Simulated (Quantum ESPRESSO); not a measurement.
# RbCl (Fm-3m): potentials for phonons

Wanted: the same phonon run on RbCl (Fm-3m) at several levels.

Calculated with Quantum ESPRESSO 7.5; DFT LDA, scalar-relativistic, plane waves, PseudoDojo norm-conserving pseudopotentials.

The database entry behind the starting cell differs from later determinations by our own check (about 0.5 % short), so it need not match the best structure at ambient conditions.

### Step 1. The structure

It takes space group Fm-3m (No. 225, cubic). Conventional cell: a = 6.548 Å, b = 6.548 Å, c = 6.548 Å, α = 90.00°, β = 90.00°, γ = 90.00°. Rb has 6 Cl at 3.27 Å nearest. Cl has 6 Rb at 3.27 Å nearest. Farther neighbours and most contacts between anions are not listed.

### Step 2. A probe with smearing

A cheap run with smearing and empty bands tells whether the crystal has a gap, which decides between fixed occupations and smearing later on.

Contents of probe.in:

```
&control
   calculation = 'scf'
   prefix = 'x'
   outdir = './tmp'
   pseudo_dir = './pseudo'
   tprnfor = .true.
   tstress = .true.
   verbosity = 'high'
/
&system
   ibrav = 0
   nat = 2
   ntyp = 2
   ecutwfc = 56.0
   occupations = 'smearing'
   smearing = 'gaussian'
   degauss = 0.01
/
&electrons
   conv_thr = 1.0d-07
   mixing_beta = 0.7
   electron_maxstep = 100
/
ATOMIC_SPECIES
 Rb     85.4678  Rb.upf
 Cl     35.4500  Cl.upf
CELL_PARAMETERS angstrom
     0.000000000    3.274000000    3.274000000
     3.274000000    0.000000000    3.274000000
     3.274000000    3.274000000    0.000000000
ATOMIC_POSITIONS crystal
 Rb     0.000000000   0.000000000   0.000000000
 Cl     0.500000000   0.500000000   0.500000000
K_POINTS automatic
 6 6 6 0 0 0
```

On the command line:

```
$ OMP_NUM_THREADS=1 mpirun -n 4 pw.x -nk 4 -in probe.in > probe.out
```

The log of the run:

```text
[banners, grids, parts of the stress and lines that vanish by symmetry left out]
Program PWSCF v.7.5
     Message from routine setup:
     using ibrav=0 with symmetry is DISCOURAGED, use correct ibrav instead
[...]
kinetic-energy cutoff     =      56.0000  Ry
     charge density cutoff     =     224.0000  Ry
     scf convergence threshold =      1.0E-07
[...]
Exchange-correlation= SLA  PW   NOGX NOGC
                           (   1   4   0   0   0   0   0)
[...]
48 Sym. Ops., with inversion, found
[...]
(     0          1          0      )
                  (     0          0          1      )
[...]
( -0.0000000  1.0000000  0.0000000 )
                  ( -0.0000000  0.0000000  1.0000000 )
[...]
(     1          0         -1      )
                  (     0          0         -1      )
[...]
(  0.0000000 -1.0000000 -0.0000000 )
[...]
(    -1          1          0      )
                  (     0          1         -1      )
[...]
( -1.0000000  0.0000000 -0.0000000 )
                  ( -0.0000000  1.0000000 -0.0000000 )
[...]
number of k points=    16  Gaussian smearing, width (Ry)=  0.0100
[...]
End of self-consistent calculation
[...]
the Fermi energy is     3.2660 ev
!    total energy              =     -87.30338557 Ry
[...]
convergence has been achieved in   6 iterations
[...]
atom    1 type  1   force =     0.00000000    0.00000000   -0.00000000
     atom    2 type  2   force =    -0.00000000    0.00000000    0.00000000
[...]
Total force =     0.000000     Total SCF correction =     0.000000
[...]
total   stress  (Ry/bohr**3)                   (kbar)     P=      -14.28
[...]
XML data file, charge density, pseudopotentials, collected wavefunctions

   JOB DONE.
```

Elapsed: 3.8 s, on 4 MPI ranks of Arm Neoverse V1, shared host.

This step gave:

| Property | Result |
| --- | --- |
| volume per atom | 35.09 Å³ |
| pressure | -1.428 GPa |
| gap on the k-mesh | 4.595 eV |

A gap of 4.6 eV opens on this mesh, so the crystal is taken as an insulator; the start stands at -1.4 GPa.

### Step 3. Relaxing the cell and atoms

The relaxation runs at a cutoff a fifth above that of the response, since stress converges more slowly with the basis than frequencies do. Forces and stress are brought to rest with tight thresholds.

Contents of relax.in:

```
&control
   calculation = 'vc-relax'
   prefix = 'x'
   outdir = './tmp'
   pseudo_dir = './pseudo'
   tprnfor = .true.
   tstress = .true.
   forc_conv_thr = 2.0d-05
   etot_conv_thr = 1.0d-07
   nstep = 40
/
&system
   ibrav = 0
   nat = 2
   ntyp = 2
   ecutwfc = 67
   occupations = 'fixed'
   nbnd = 10
/
&electrons
   conv_thr = 1.0d-11
   mixing_beta = 0.7
   electron_maxstep = 100
/
&ions
/
&cell
   press_conv_thr = 0.2
/
ATOMIC_SPECIES
 Rb     85.4678  Rb.upf
 Cl     35.4500  Cl.upf
CELL_PARAMETERS angstrom
     0.000000000    3.274000000    3.274000000
     3.274000000    0.000000000    3.274000000
     3.274000000    3.274000000    0.000000000
ATOMIC_POSITIONS crystal
 Rb     0.000000000   0.000000000   0.000000000
 Cl     0.500000000   0.500000000   0.500000000
K_POINTS automatic
 6 6 6 0 0 0
```

On the command line:

```
$ OMP_NUM_THREADS=1 mpirun -n 4 pw.x -nk 4 -in relax.in > relax.out
```

The log of the run:

```text
[banners, grids, parts of the stress and lines that vanish by symmetry left out]
[banner, memory and clock lines left out]
Program PWSCF v.7.5

[...]
kinetic-energy cutoff     =      67.0000  Ry
     charge density cutoff     =     268.0000  Ry
     scf convergence threshold =      1.0E-11
[...]
energy convergence thresh.=      1.0E-07
     force convergence thresh. =      2.0E-05
     press convergence thresh. =      2.0E-01
     Exchange-correlation= SLA  PW   NOGX NOGC
                           (   1   4   0   0   0   0   0)
[...]
48 Sym. Ops., with inversion, found
[...]
number of k points=    16
[...]
c_bands:  1 eigenvalues not converged
[...]
End of self-consistent calculation
[...]
highest occupied, lowest unoccupied level (ev):     0.8756    5.4710
!    total energy              =     -87.30346185 Ry
[...]
convergence has been achieved in  10 iterations
[...]
atom    1 type  1   force =     0.00000000   -0.00000000    0.00000000
     atom    2 type  2   force =     0.00000000    0.00000000    0.00000000
     Total force =     0.000000     Total SCF correction =     0.000000
[...]
total   stress  (Ry/bohr**3)                   (kbar)     P=      -14.07
[...]
number of bfgs steps    =   0
[...]
CELL_PARAMETERS (angstrom)
[...]
ATOMIC_POSITIONS (crystal)
Rb              -0.0000000000        0.0000000000        0.0000000000
Cl               0.5000000000        0.5000000000        0.5000000000
[...]
New effective cutoffs (rho, wfc):  268.40   67.30
[...]
End of self-consistent calculation
[...]
highest occupied, lowest unoccupied level (ev):     0.9248    5.5422
!    total energy              =     -87.30377398 Ry
[...]
convergence has been achieved in   7 iterations
[...]
atom    1 type  1   force =     0.00000000    0.00000000   -0.00000000
     atom    2 type  2   force =     0.00000000    0.00000000    0.00000000
     Total force =     0.000000     Total SCF correction =     0.000000
[...]
total   stress  (Ry/bohr**3)                   (kbar)     P=      -13.03
[...]
number of bfgs steps    =   1
[...]
WARNING: bfgs curvature condition failed, Theta= 0.868
[...]
CELL_PARAMETERS (angstrom)
[...]
ATOMIC_POSITIONS (crystal)
Rb              -0.0000000000       -0.0000000000        0.0000000000
Cl               0.5000000000        0.5000000000        0.5000000000
[...]
New effective cutoffs (rho, wfc):  270.34   67.79
[...]
End of self-consistent calculation
[...]
highest occupied, lowest unoccupied level (ev):     0.9998    5.6506
!    total energy              =     -87.30419347 Ry
[...]
convergence has been achieved in   8 iterations
[...]
atom    1 type  1   force =    -0.00000000    0.00000000    0.00000000
     atom    2 type  2   force =    -0.00000000   -0.00000000    0.00000000
     Total force =     0.000000     Total SCF correction =     0.000000
[...]
total   stress  (Ry/bohr**3)                   (kbar)     P=      -11.38
[...]
number of bfgs steps    =   2
[...]
CELL_PARAMETERS (angstrom)
[...]
ATOMIC_POSITIONS (crystal)
[...]
New effective cutoffs (rho, wfc):  273.29   68.53
[...]
End of self-consistent calculation
[...]
atom    1 type  1   force =    -0.00000000    0.00000000   -0.00000000
     atom    2 type  2   force =     0.00000000   -0.00000000    0.00000000
     Total force =     0.000000     Total SCF correction =     0.000000
[...]
total   stress  (Ry/bohr**3)                   (kbar)     P=       -4.18
[...]
number of bfgs steps    =   4
[...]
CELL_PARAMETERS (angstrom)
[...]
ATOMIC_POSITIONS (crystal)
[...]
New effective cutoffs (rho, wfc):  281.95   70.70
[...]
highest occupied, lowest unoccupied level (ev):     1.4608    6.3158
!    total energy              =     -87.30532718 Ry
[...]
convergence has been achieved in   8 iterations
[...]
atom    1 type  1   force =     0.00000000   -0.00000000    0.00000000
     atom    2 type  2   force =     0.00000000   -0.00000000    0.00000000
     Total force =     0.000000     Total SCF correction =     0.000000
[...]
total   stress  (Ry/bohr**3)                   (kbar)     P=        0.44
[...]
number of bfgs steps    =   5
[...]
CELL_PARAMETERS (angstrom)
[...]
ATOMIC_POSITIONS (crystal)
[...]
New effective cutoffs (rho, wfc):  281.56   70.60
[...]
highest occupied, lowest unoccupied level (ev):     1.4448    6.2928
!    total energy              =     -87.30532849 Ry
[...]
convergence has been achieved in   7 iterations
[...]
atom    1 type  1   force =     0.00000000   -0.00000000    0.00000000
     atom    2 type  2   force =     0.00000000   -0.00000000    0.00000000
     Total force =     0.000000     Total SCF correction =     0.000000
[...]
total   stress  (Ry/bohr**3)                   (kbar)     P=       -0.02
[...]
number of bfgs steps    =   6
[...]
CELL_PARAMETERS (angstrom)
[...]
ATOMIC_POSITIONS (crystal)
[...]
New effective cutoffs (rho, wfc):  281.57   70.60
[...]
End of self-consistent calculation
[...]
highest occupied, lowest unoccupied level (ev):     1.4455    6.2937
!    total energy              =     -87.30532849 Ry
[...]
convergence has been achieved in   4 iterations
[...]
atom    1 type  1   force =     0.00000000    0.00000000    0.00000000
     atom    2 type  2   force =     0.00000000    0.00000000    0.00000000
     Total force =     0.000000     Total SCF correction =     0.000000
[...]
total   stress  (Ry/bohr**3)                   (kbar)     P=        0.00
[...]
bfgs converged in   8 scf cycles and   7 bfgs steps
[...]
End of BFGS Geometry Optimization
     Final enthalpy           =     -87.3053284908 Ry
     File ./tmp/x.bfgs deleted, as requested
[...]
CELL_PARAMETERS (angstrom)
[...]
ATOMIC_POSITIONS (crystal)
Rb               0.0000000000       -0.0000000000        0.0000000000
Cl               0.5000000000        0.5000000000        0.5000000000
[...]
Final scf calculation at the relaxed structure.
[...]
kinetic-energy cutoff     =      67.0000  Ry
     charge density cutoff     =     268.0000  Ry
     scf convergence threshold =      1.0E-13
[...]
press convergence thresh. =      2.0E-01
     Exchange-correlation= SLA  PW   NOGX NOGC
                           (   1   4   0   0   0   0   0)
[...]
48 Sym. Ops., with inversion, found
[...]
number of k points=    16
[...]
c_bands:  1 eigenvalues not converged
     c_bands:  1 eigenvalues not converged
[...]
End of self-consistent calculation
[...]
highest occupied, lowest unoccupied level (ev):     1.4455    6.2937
!    total energy              =     -87.30532672 Ry
[...]
convergence has been achieved in  11 iterations
[...]
atom    1 type  1   force =     0.00000000    0.00000000    0.00000000
     atom    2 type  2   force =     0.00000000   -0.00000000   -0.00000000
     Total force =     0.000000     Total SCF correction =     0.000000
[...]
total   stress  (Ry/bohr**3)                   (kbar)     P=        0.00
[...]
XML data file, charge density, pseudopotentials, collected wavefunctions
```

It took 28 s on 4 MPI ranks; 1.9 min of CPU time.

The steps of the relaxation:

```
step  energy less that of the first step (eV)  largest force (eV/Å)  pressure (GPa)  volume (Å³)
   1                                   0.0000                0.0000           -1.41        70.19
   2                                  -0.0042                0.0000           -1.30        69.69
   3                                  -0.0100                0.0000           -1.14        68.94
   4                                  -0.0169                0.0000           -0.87        67.82
   5                                  -0.0236                0.0000           -0.42        66.18
   6                                  -0.0254                0.0000            0.04        64.72
   7                                  -0.0254                0.0000            0.00        64.86
   8                                  -0.0254                0.0000            0.00        64.85
   9                                  -0.0254                0.0000            0.00        64.85
```

```
conventional cell, symmetrised  before  after  change
                         a (Å)   6.548  6.378  -2.6 %
                         b (Å)   6.548  6.378  -2.6 %
                         c (Å)   6.548  6.378  -2.6 %
              volume (Å³/atom)   35.09  32.43  -7.6 %
```

Final coordinates:

```xyz
2
Lattice="0.0000 3.1889 3.1889 3.1889 0.0000 3.1889 3.1889 3.1889 0.0000" Properties=species:S:1:pos:R:3 pbc="T T T"
Rb    0.0000    0.0000    0.0000
Cl    3.1889    3.1889    3.1889
```

The last row of the table of steps is pw.x's closing run on a basis chosen anew for the final cell, so its energy can jump.

Numbers from this step:

| Item | Value |
| --- | --- |
| volume per atom | 32.43 Å³ |
| pressure | 0 GPa |
| gap on the k-mesh | 4.848 eV |

The volume changes by -7.6 % from the cell with which this run began.

### Step 4. Self-consistent run for the response

The response is built on this ground state, so it is converged far tighter than an energy would need. With a gap, occupations are fixed, which also allows the response to an electric field.

Contents of scf.in:

```
&control
   calculation = 'scf'
   prefix = 'x'
   outdir = './tmp'
   pseudo_dir = './pseudo'
   tprnfor = .true.
   tstress = .true.
/
&system
   ibrav = 0
   nat = 2
   ntyp = 2
   ecutwfc = 56.0
   occupations = 'fixed'
   nbnd = 10
/
&electrons
   conv_thr = 1.0d-12
   mixing_beta = 0.7
   electron_maxstep = 100
/
ATOMIC_SPECIES
 Rb     85.4678  Rb.upf
 Cl     35.4500  Cl.upf
CELL_PARAMETERS angstrom
     0.000000000    3.188852717    3.188852717
     3.188852717    0.000000000    3.188852717
     3.188852717    3.188852717    0.000000000
ATOMIC_POSITIONS crystal
 Rb     0.000000000   0.000000000   0.000000000
 Cl     0.500000000   0.500000000   0.500000000
K_POINTS automatic
 6 6 6 0 0 0
```

On the command line:

```
$ OMP_NUM_THREADS=1 mpirun -n 4 pw.x -nk 4 -in scf.in > scf.out
```

The log of the run:

```text
[banners, grids, parts of the stress and lines that vanish by symmetry left out]
[banner, memory and clock lines left out]
Program PWSCF v.7.5

[...]
kinetic-energy cutoff     =      56.0000  Ry
     charge density cutoff     =     224.0000  Ry
     scf convergence threshold =      1.0E-12
[...]
Exchange-correlation= SLA  PW   NOGX NOGC
                           (   1   4   0   0   0   0   0)
[...]
48 Sym. Ops., with inversion, found
[...]
number of k points=    16
[...]
End of self-consistent calculation
[...]
highest occupied, lowest unoccupied level (ev):     1.4456    6.2937
!    total energy              =     -87.30525024 Ry
[...]
convergence has been achieved in  10 iterations
[...]
atom    1 type  1   force =     0.00000000    0.00000000   -0.00000000
     atom    2 type  2   force =     0.00000000   -0.00000000   -0.00000000
     Total force =     0.000000     Total SCF correction =     0.000000
[...]
total   stress  (Ry/bohr**3)                   (kbar)     P=       -0.25
[...]
XML data file, charge density, pseudopotentials, collected wavefunctions
```

Elapsed: 4.4 s, on 4 MPI ranks.

Numbers from this step:

```yaml
pressure: -0.02500 GPa
```

The cell stands at -0.025 GPa, close enough for phonons.

(Part 1 of 3 ends here.)

[Host names and launcher messages were left out of these logs when they were recorded.]

[Logs are printed without paths, hosts, clocks, repeated set-up lines and the standing remarks that a program may print on its own settings, such as how far it seeks lower states.]

[Hosts, paths, dates, database ids (printed as entryN), source tags and the programs' standing remarks are cut or masked in the printed files.]
